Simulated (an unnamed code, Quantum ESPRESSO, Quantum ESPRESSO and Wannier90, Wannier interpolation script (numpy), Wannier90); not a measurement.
# Fe: intrinsic Hall effects

Wanted: a Wannier model of Fe with spin–orbit coupling, checked against the run, and its Hall response.

Main program and level: Quantum ESPRESSO and Wannier90; PBE, plane waves, spinors with spin–orbit coupling; Wannier interpolation.

**What experiment says.** Anomalous Hall conductivity: 1032 S/cm (counted along the magnetisation); bulk iron, as quoted in X. Wang, D. Vanderbilt, J. R. Yates and I. Souza, arXiv:0708.0858 (2007), Table II.

Report form: the programs' logs are mostly left out.

## Step 1: The structure

The structure is cubic, space group Im-3m (No. 229). The conventional cell has a = 2.840 Å, b = 2.840 Å, c = 2.840 Å, α = 90.00°, β = 90.00°, γ = 90.00°. Nearest to Fe lie 8 Fe at 2.46 Å.

The cell is taken from the Crystallography Open Database. 

## Step 2: The state with spin–orbit coupling

Without spin–orbit coupling the anomalous Hall conductivity of a collinear magnet vanishes, so the run uses two-component states. It also sets the energy scale for the windows of the Wannier step. With the coupling on, the direction of the moments lowers the symmetry and decides which components may be finite.

Starting order: parallel moments, majority spin along (0.00, 0.00, 1.00).

Contents of scf.in:

```
&control
  calculation = 'scf', prefix = 'w', outdir = './tmp', pseudo_dir = './pseudo'
/
&system
  ibrav = 0, nat = 1, ntyp = 1
  ecutwfc = 77
  occupations = 'smearing', smearing = 'fd', degauss = 0.003675
  nbnd = 29
  noncolin = .true., lspinorb = .true.
  starting_magnetization(1) = 0.262, angle1(1) = 0.0000, angle2(1) = 0.0000
/
&electrons
  conv_thr = 1e-09, mixing_beta = 0.4, mixing_mode = 'plain', electron_maxstep = 100
/
CELL_PARAMETERS angstrom
 -1.42016333 1.42016333 1.42016333
 1.42016333 -1.42016333 1.42016333
 1.42016333 1.42016333 -1.42016333
ATOMIC_SPECIES
 Fe 1.0 Fe.upf
ATOMIC_POSITIONS crystal
 Fe 0.00000000 0.00000000 0.00000000
K_POINTS automatic
 10 10 10 0 0 0
```

Started as:

```
$ OMP_NUM_THREADS=1 mpirun -n 16 pw.x -nk 8 -in scf.in > scf.out
```

The job ended after 16 s (16 MPI ranks of Arm Neoverse N1, shared host).

Numbers from this step:

| Property | Result |
| --- | --- |
| Fermi energy | 18.34 eV |
| magnetization | 0, 0, 2.17 μB |
| absolute magnetization | 2.33 μB |

Spin moment in the sphere by atom:

```csv
atom,x (μB),y (μB),z (μB),size
Fe1,0.00,0.00,2.24,2.24
```

The run ends ferromagnetic, in the typed pattern.

## Step 3: Reference path

A path that lies mostly off the mesh serves as the test of the interpolation.

Contents of bands.in:

```
&control
  calculation = 'bands', prefix = 'w', outdir = './tmp', pseudo_dir = './pseudo', verbosity = 'low'
/
&system
  ibrav = 0, nat = 1, ntyp = 1
  ecutwfc = 77
  occupations = 'smearing', smearing = 'fd', degauss = 0.003675
  nbnd = 29
  noncolin = .true., lspinorb = .true.
  starting_magnetization(1) = 0.262, angle1(1) = 0.0000, angle2(1) = 0.0000
/
&electrons
  conv_thr = 1e-09, mixing_beta = 0.4, mixing_mode = 'plain', electron_maxstep = 100, diago_full_acc = .true.
/
CELL_PARAMETERS angstrom
 -1.42016333 1.42016333 1.42016333
 1.42016333 -1.42016333 1.42016333
 1.42016333 1.42016333 -1.42016333
ATOMIC_SPECIES
 Fe 1.0 Fe.upf
ATOMIC_POSITIONS crystal
 Fe 0.00000000 0.00000000 0.00000000
K_POINTS crystal_b
6
 0.00000000 0.00000000 0.00000000 10
 0.50000000 -0.50000000 0.50000000 10
 0.00000000 -0.00000000 0.50000000 10
 0.00000000 0.00000000 0.00000000 10
 0.25000000 0.25000000 0.25000000 10
 0.50000000 -0.50000000 0.50000000 10
```

Started as:

```
$ OMP_NUM_THREADS=1 mpirun -n 16 pw.x -nk 8 -in bands.in > bands.out
```

It took 5.3 s on 16 MPI ranks; 77 s of CPU time.

## Step 4: States on the Wannier mesh

This interface needs every point of a uniform mesh, without symmetry, and many empty states for the outer window.

Contents of nscf.in:

```
&control
  calculation = 'nscf', prefix = 'w', outdir = './tmp', pseudo_dir = './pseudo', verbosity = 'low'
/
&system
  ibrav = 0, nat = 1, ntyp = 1
  ecutwfc = 77
  occupations = 'smearing', smearing = 'fd', degauss = 0.003675
  nbnd = 46
  noncolin = .true., lspinorb = .true.
  starting_magnetization(1) = 0.262, angle1(1) = 0.0000, angle2(1) = 0.0000
  nosym = .true., noinv = .true.
/
&electrons
  conv_thr = 1e-09, mixing_beta = 0.4, mixing_mode = 'plain', electron_maxstep = 100, diago_full_acc = .true.
/
CELL_PARAMETERS angstrom
 -1.42016333 1.42016333 1.42016333
 1.42016333 -1.42016333 1.42016333
 1.42016333 1.42016333 -1.42016333
ATOMIC_SPECIES
 Fe 1.0 Fe.upf
ATOMIC_POSITIONS crystal
 Fe 0.00000000 0.00000000 0.00000000
K_POINTS crystal
343
 0.0000000000 0.0000000000 0.0000000000 0.00291545
 0.0000000000 0.0000000000 0.1428571429 0.00291545
 0.0000000000 0.0000000000 0.2857142857 0.00291545
 ... (the rest of the uniform mesh)
```

Started as:

```
$ OMP_NUM_THREADS=1 mpirun -n 16 pw.x -nk 8 -in nscf.in > nscf.out
```

Wall time 38 s (16 MPI ranks); 9.7 min of CPU time.

## Step 5: Overlaps, projections and spin matrices

Overlaps between neighbouring points give spreads and the position operator; the spin matrices serve the spin current.

Contents of pw2wan.in:

```
&inputpp
  outdir = './tmp', prefix = 'w', seedname = 'w'
  write_mmn = .true., write_amn = .true., write_spn = .true., spn_formatted = .true., write_uHu = .true.
/
```

Started as:

```
$ OMP_NUM_THREADS=1 mpirun -n 16 pw2wannier90.x -in pw2wan.in > pw2wannier90.out
```

Elapsed: 70 s, on 16 MPI ranks.

## Step 6: Wannier90

The subspace is chosen for smoothness across the zone with the frozen states kept; with no localisation steps the functions are the projections of the trial orbitals on that subspace.

Contents of w.win:

```
num_wann = 18
num_bands = 38
exclude_bands = 1-8
dis_win_max = 70.02
dis_froz_max = 21.34
dis_num_iter = 100
dis_conv_tol = 1e-7
dis_mix_ratio = 0.8
num_iter = 0
conv_tol = 1e-6
conv_window = 4
num_print_cycles = 50
guiding_centres = true
spinors = true
spn_formatted = true
write_u_matrices = true
begin projections
f=0.000000,0.000000,0.000000:s;p;d
end projections
begin unit_cell_cart
ang
 -1.42016333 1.42016333 1.42016333
 1.42016333 -1.42016333 1.42016333
 1.42016333 1.42016333 -1.42016333
end unit_cell_cart
begin atoms_frac
Fe 0.00000000 0.00000000 0.00000000
end atoms_frac
mp_grid = 7 7 7
begin kpoints
 0.0000000000 0.0000000000 0.0000000000
 0.0000000000 0.0000000000 0.1428571429
 0.0000000000 0.0000000000 0.2857142857
 ... (the rest of the uniform mesh)
end kpoints
```

Started as:

```
$ OMP_NUM_THREADS=1 mpirun -n 16 wannier90.x w > wannier90.out
```

Numbers from this step:

```
gauge-invariant spread : 9.916 Å²
diagonal spread        : 9.66e-6 Å²
off-diagonal spread    : 8.184 Å²
total spread           : 18.10 Å²
```

## Step 7: Check of the interpolation

Before any sum the model is held against the path.

Contents of w.win:

```
(the same file with)
geninterp = true
```

Started as:

```
$ OMP_NUM_THREADS=1 postw90.x w > geninterp.out
```

Wannier model against the run's bands. The electronic bands at the labelled points (eV, zero at the Fermi level; # counts the bands kept):

```
  point     #5     #6     #7     #8     #9    #10    #11    #12
      Γ  -2.29  -1.15  -1.14  -0.28  -0.26  -0.23   1.85   1.85
halfway  -1.87  -1.14  -0.62   0.08   0.11   0.21   1.06   2.80
      H   0.06   0.10   0.13   2.43   2.47   2.50  10.82  10.84
halfway  -1.88  -1.32   0.06   0.23   0.83   2.61   5.83   6.97
      N  -1.07  -0.94   0.36   0.49   0.51   1.69   2.12   2.79
halfway  -1.31  -1.10  -1.07  -0.92  -0.58   1.10   1.50   1.94
      Γ  -2.29  -1.15  -1.14  -0.28  -0.26  -0.23   1.85   1.85
halfway  -1.24  -1.22  -1.11  -1.09   0.03   1.80   1.83   2.14
      P  -1.79  -1.78  -0.92  -0.92   2.15   2.15   9.37   9.38
halfway  -1.77  -1.34  -0.59  -0.58   1.79   1.81   8.80   8.83
      H   0.06   0.10   0.13   2.43   2.47   2.50  10.82  10.84
```

The same for DFT:

| point | #5 | #6 | #7 | #8 | #9 | #10 | #11 | #12 |
| --- | --- | --- | --- | --- | --- | --- | --- | --- |
| Γ | -2.29 | -1.15 | -1.14 | -0.28 | -0.26 | -0.23 | 1.85 | 1.85 |
| H | 0.06 | 0.10 | 0.13 | 2.43 | 2.47 | 2.50 | 9.71 | 9.75 |
| N | -1.07 | -0.94 | 0.36 | 0.51 | 0.54 | 1.69 | 2.12 | 2.77 |
| Γ | -2.29 | -1.15 | -1.14 | -0.28 | -0.26 | -0.23 | 1.85 | 1.85 |
| P | -1.76 | -1.76 | -0.91 | -0.91 | 2.17 | 2.17 | 8.57 | 8.60 |
| H | 0.06 | 0.10 | 0.13 | 2.43 | 2.47 | 2.50 | 9.71 | 9.75 |

Numbers from this step:

```
miss along the path near the Fermi energy, r.m.s.  : 0.0071 eV
miss along the path near the Fermi energy, largest : 0.0553 eV
```

## Step 8: Hall conductivity by postw90

postw90 sums the same curvature point by point at zero temperature, here on a coarse mesh as a check of size and sign.

Contents of w.win:

```
(the same file with)
berry = true
berry_task = ahc
berry_kmesh = 63 63 63
berry_curv_adpt_kmesh = 3
berry_curv_adpt_kmesh_thresh = 100
fermi_energy_min = 17.3379
fermi_energy_max = 19.3379
fermi_energy_step = 0.1
```

Started as:

```
$ OMP_NUM_THREADS=1 mpirun -n 16 postw90.x w > ahc.out
```

T = 0 K, mesh [63, 63, 63]. Anomalous Hall conductivity against shift of the Fermi energy, zero at the Fermi energy typed for the model:

```csv
shift of the Fermi energy (eV),yz = zx (S/cm),xy (S/cm)
-1.000,-12.3,-1189
-0.900,-8.9,95.2
-0.800,0.9,388
-0.700,5.4,327
-0.600,1.1,26.4
-0.500,-1.1,-140
-0.400,-1.1,-319
-0.300,1.5,-699
-0.200,0,-560
-0.100,5,-560
0.000,0.2,-720
0.100,-0.5,-548
0.200,0.2,-530
0.300,-0.7,-584
0.400,0.6,-456
0.500,-0.4,-400
0.600,-0.3,-394
0.700,0,-379
0.800,0,-344
0.900,-0.3,-341
1.000,-0.7,-299
```

The scan is centred on the Fermi energy typed for the model. At zero temperature and on this coarse mesh it is a rough check: at zero shift it gives (0, 0, -720) S/cm, and the dense sum at 300 K, made further on, gives (0, 0, -715).

## Step 9: Orbital magnetisation by postw90

The orbital magnetisation comes from the same model with one more set of matrix elements.

Contents of w.win:

```
(the same file with)
berry = true
berry_task = morb
berry_kmesh = 77 77 77
fermi_energy = 18.3379
```

Started as:

```
$ OMP_NUM_THREADS=1 mpirun -n 16 postw90.x w > morb.out
```

M_orb = (0.0000, 0.0000, -0.0658) μB a cell, in postw90's sign (it counts the electron's negative charge, so orbital angular momentum parallel to the spin gives a negative number along the spin axis). The atom-centred orbital moment of the model is 0.055 μB; the modern theory also counts itinerant currents.

## Step 10: Sums over the zone

Now the model is summed over the zone. Several meshes show the convergence; the finer ones use the symmetry of the state to skip equivalent points.

A script takes Wannier90's subspace and gauge as they are, with no iterations of its own, and reads the exact spin matrices. Pairs of states closer than 0.02 eV are damped in the spin and orbital sums (the key broadening serves the optics alone). Meshes are rounded to multiples of the Wannier mesh, and the results are averaged over the point group, which imposes its zeros and equalities. The key l_leaves_out drops the listed p shells from the orbital operator. Vectors are given as (σ_yz, σ_zx, σ_xy). The axis is that of the majority spin, which the programs print as a positive magnetization (up less down electrons); the magnetic moment of electrons points against their spin, so papers that count along it give the other sign.

Contents of berry.in:

```
seed = w
model = wannier90
reduce_mesh = true
fermi_energy = 18.33788
temperature = 300
threads = 16
electrons = 8
moments = -0.000 -0.000 2.242
meshes = 49 49 49  105 105 105  154 154 154
outer_window = 9.77 70.02
frozen_window = 9.77 21.34
l_leaves_out = 2  # p shells of the metals
broadening = 0.05
plane = -0.0 -0.5 -0.5  0 1 0  0 0 1
plane_points = 61
node_window = 0.2
node_mesh = 14
```

Started as:

```
$ python berry.py berry.in
```

The job ended after 65 s (16 threads; peak memory 0.49 GiB; 13 min of CPU time).

The model follows the run's bands within 1.5 eV of the Fermi energy to 7.1 meV r.m.s. and 55 meV at worst, inside the 50 and 400 meV that were set as limits.

On the meshes from coarse to fine the Hall conductivity along the spin axis at 300 K reads -754, -737 and -715 S/cm. The last step changes it by about 3 %, in the same direction as the step before and not much less, so it is still drifting.

On the meshes from coarse to fine the spin Hall component z:xy at 300 K reads 118, 115 and 111 (hbar/e) S/cm. The last step changes it by about 4 %, in the same direction as the step before and not much less, so it is still drifting.

T = 300 K, mesh [154, 154, 154]. Table of anomalous Hall conductivity, xy by shift of the Fermi energy, zero at the neutral filling:

```
shift of the Fermi energy (eV)  anomalous Hall conductivity, xy (S/cm)
                         -1.50                                     579
                         -1.40                                    21.1
                         -1.30                                   -1028
                         -1.20                                   -1119
                         -1.10                                   -1139
                         -1.00                                   -1312
                         -0.90                                    -199
                         -0.80                                     445
                         -0.65                                     290
                         -0.55                                   -10.9
                         -0.45                                    -240
                         -0.35                                    -505
                         -0.25                                    -698
                         -0.15                                    -646
                         -0.05                                    -692
                          0.00                                    -716
                          0.05                                    -706
                          0.15                                    -588
                          0.25                                    -652
                          0.35                                    -572
                          0.45                                    -432
                          0.55                                    -409
                          0.65                                    -385
                          0.80                                    -375
                          0.90                                    -358
                          1.00                                    -367
                          1.10                                    -370
                          1.20                                    -378
                          1.30                                    -394
                          1.40                                    -413
                          1.50                                    -446
```

T = 300 K, mesh [154, 154, 154]. Spin Hall conductivity, z:xy against shift of the Fermi energy, zero at the neutral filling:

| shift of the Fermi energy (eV) | spin Hall conductivity, z:xy ((hbar/e) S/cm) |
| --- | --- |
| -1.50 | -259 |
| -1.40 | -221 |
| -1.35 | -253 |
| -1.25 | -211 |
| -1.20 | -96.2 |
| -1.10 | 13.7 |
| -1.00 | 494 |
| -0.95 | 576 |
| -0.85 | 152 |
| -0.75 | 12.8 |
| -0.70 | 3.7 |
| -0.60 | 30.5 |
| -0.55 | 44 |
| -0.45 | 33.7 |
| -0.35 | -13.9 |
| -0.30 | -38.3 |
| -0.20 | 40 |
| -0.10 | 91.9 |
| -0.05 | 104 |
| 0.00 | 111 |
| 0.05 | 105 |
| 0.10 | 80.7 |
| 0.20 | 64 |
| 0.30 | 54.1 |
| 0.35 | 12.5 |
| 0.45 | -54.3 |
| 0.55 | -67.7 |
| 0.60 | -68.3 |
| 0.70 | -64.9 |
| 0.75 | -61.9 |
| 0.85 | -51.8 |
| 0.95 | -40.9 |
| 1.00 | -35.7 |
| 1.10 | -25.7 |
| 1.20 | -15.5 |
| 1.25 | -10.1 |
| 1.35 | 5.3 |
| 1.40 | 17.5 |
| 1.50 | 42.6 |

The orbital current is built from atom-centred L of d and f shells and p of p-block atoms; its size, and at times its sign, hang on that choice and on the model.

T = 300 K, mesh [154, 154, 154]. Orbital Hall conductivity, z:xy against shift of the Fermi energy, zero at the neutral filling:

shift of the Fermi energy (eV), orbital Hall conductivity, z:xy ((hbar/e) S/cm) and a bar from the least value:
```
    -1.50       3580 ##############################
    -1.40       3392 ###########################
    -1.30       3268 #########################
    -1.20       3385 ###########################
    -1.10       3521 #############################
    -1.00       3005 #####################
    -0.90       2310 ###########
    -0.80       2193 #########
    -0.65       2190 #########
    -0.55       2179 #########
    -0.45       2206 #########
    -0.35       2204 #########
    -0.25       2206 #########
    -0.15       2182 #########
    -0.05       2113 ########
     0.00       2070 #######
     0.05       2023 ######
     0.15       1938 #####
     0.25       1848 ####
     0.35       1676 #
     0.45       1675 #
     0.55       1702 #
     0.65       1706 #
     0.80       1690 #
     0.90       1678 #
     1.00       1662 #
     1.10       1644 
     1.20       1625 
     1.30       1613 
     1.40       1616 
     1.50       1641
```

Sign(Ω) log10(1 + |Ω|/Å²), Ω along z of the filled states over k along [0.0, 1.0, 0.0] and k along [0.0, 0.0, 1.0].

Values, 12 rows by 16 columns, each cell a mean:
```
0.16 0.36 0.12 0.07 0.05 0.05 0.07 0.13 0.14 0.02 0.05 0.03 0.04 0.04 0.07 0.09
0.04 0.22 0.12 0.09 0.07 0.07 0.06 0.03 0.04 0.07 0.05 0.03 0.03 0.02 0.02 0.03
0.02 0.04 0.03 0.03 0.03 0.03 0.03 0.03 0.03 0.06 0.06 0.04 0.03 0.02 0.01 0.01
0.02 0.03 0.03 0.04 0.06 0.08 0.06 0.05 0.04 0.03 0.06 0.07 0.05 0.03 0.02 0.02
0.03 0.03 0.03 0.04 0.06 0.15 0.21 0.12 0.10 0.05 0.03 0.05 0.11 0.10 0.06 0.03
0.11 0.20 0.03 0.04 0.06 0.15 0.07 0.00 0.04 0.18 0.09 0.05 0.04 0.14 0.38 0.12
0.12 0.38 0.14 0.04 0.05 0.09 0.18 0.04 0.00 0.07 0.15 0.06 0.04 0.03 0.20 0.11
0.03 0.06 0.10 0.11 0.05 0.03 0.05 0.10 0.12 0.21 0.15 0.06 0.04 0.03 0.03 0.03
0.02 0.02 0.03 0.05 0.07 0.06 0.03 0.04 0.05 0.06 0.08 0.06 0.04 0.03 0.03 0.02
0.01 0.01 0.02 0.03 0.04 0.06 0.06 0.03 0.03 0.03 0.03 0.03 0.03 0.03 0.04 0.02
0.03 0.02 0.02 0.03 0.03 0.05 0.07 0.04 0.03 0.06 0.07 0.07 0.09 0.12 0.22 0.04
0.09 0.07 0.04 0.04 0.03 0.05 0.02 0.14 0.13 0.07 0.05 0.05 0.07 0.12 0.36 0.16
```
Columns: k along [0.0, 1.0, 0.0] from -0.5 to 0.5; rows upwards: k along [0.0, 0.0, 1.0] from -0.5 to 0.5.

(Continued in part 2 of 2.)

[Logs and program files are shortened in this print: banners, set-up blocks, solver, clock and traceback lines can be left out without a mark of their own.]

[Logs are printed without paths, hosts, clocks, repeated set-up lines and the standing remarks that a program may print on its own settings, such as how far it seeks lower states.]

[Hosts, paths, dates, database ids (printed as entryN), source tags and the programs' standing remarks are cut or masked in the printed files.]

[Where a cell is said to come from a database of computed structures, the database is the Materials Project.]

[Lattice constants of own cells that a recipe calls measured were typed without a cited source.]

[This study's Quantum ESPRESSO runs used version 7.5.]
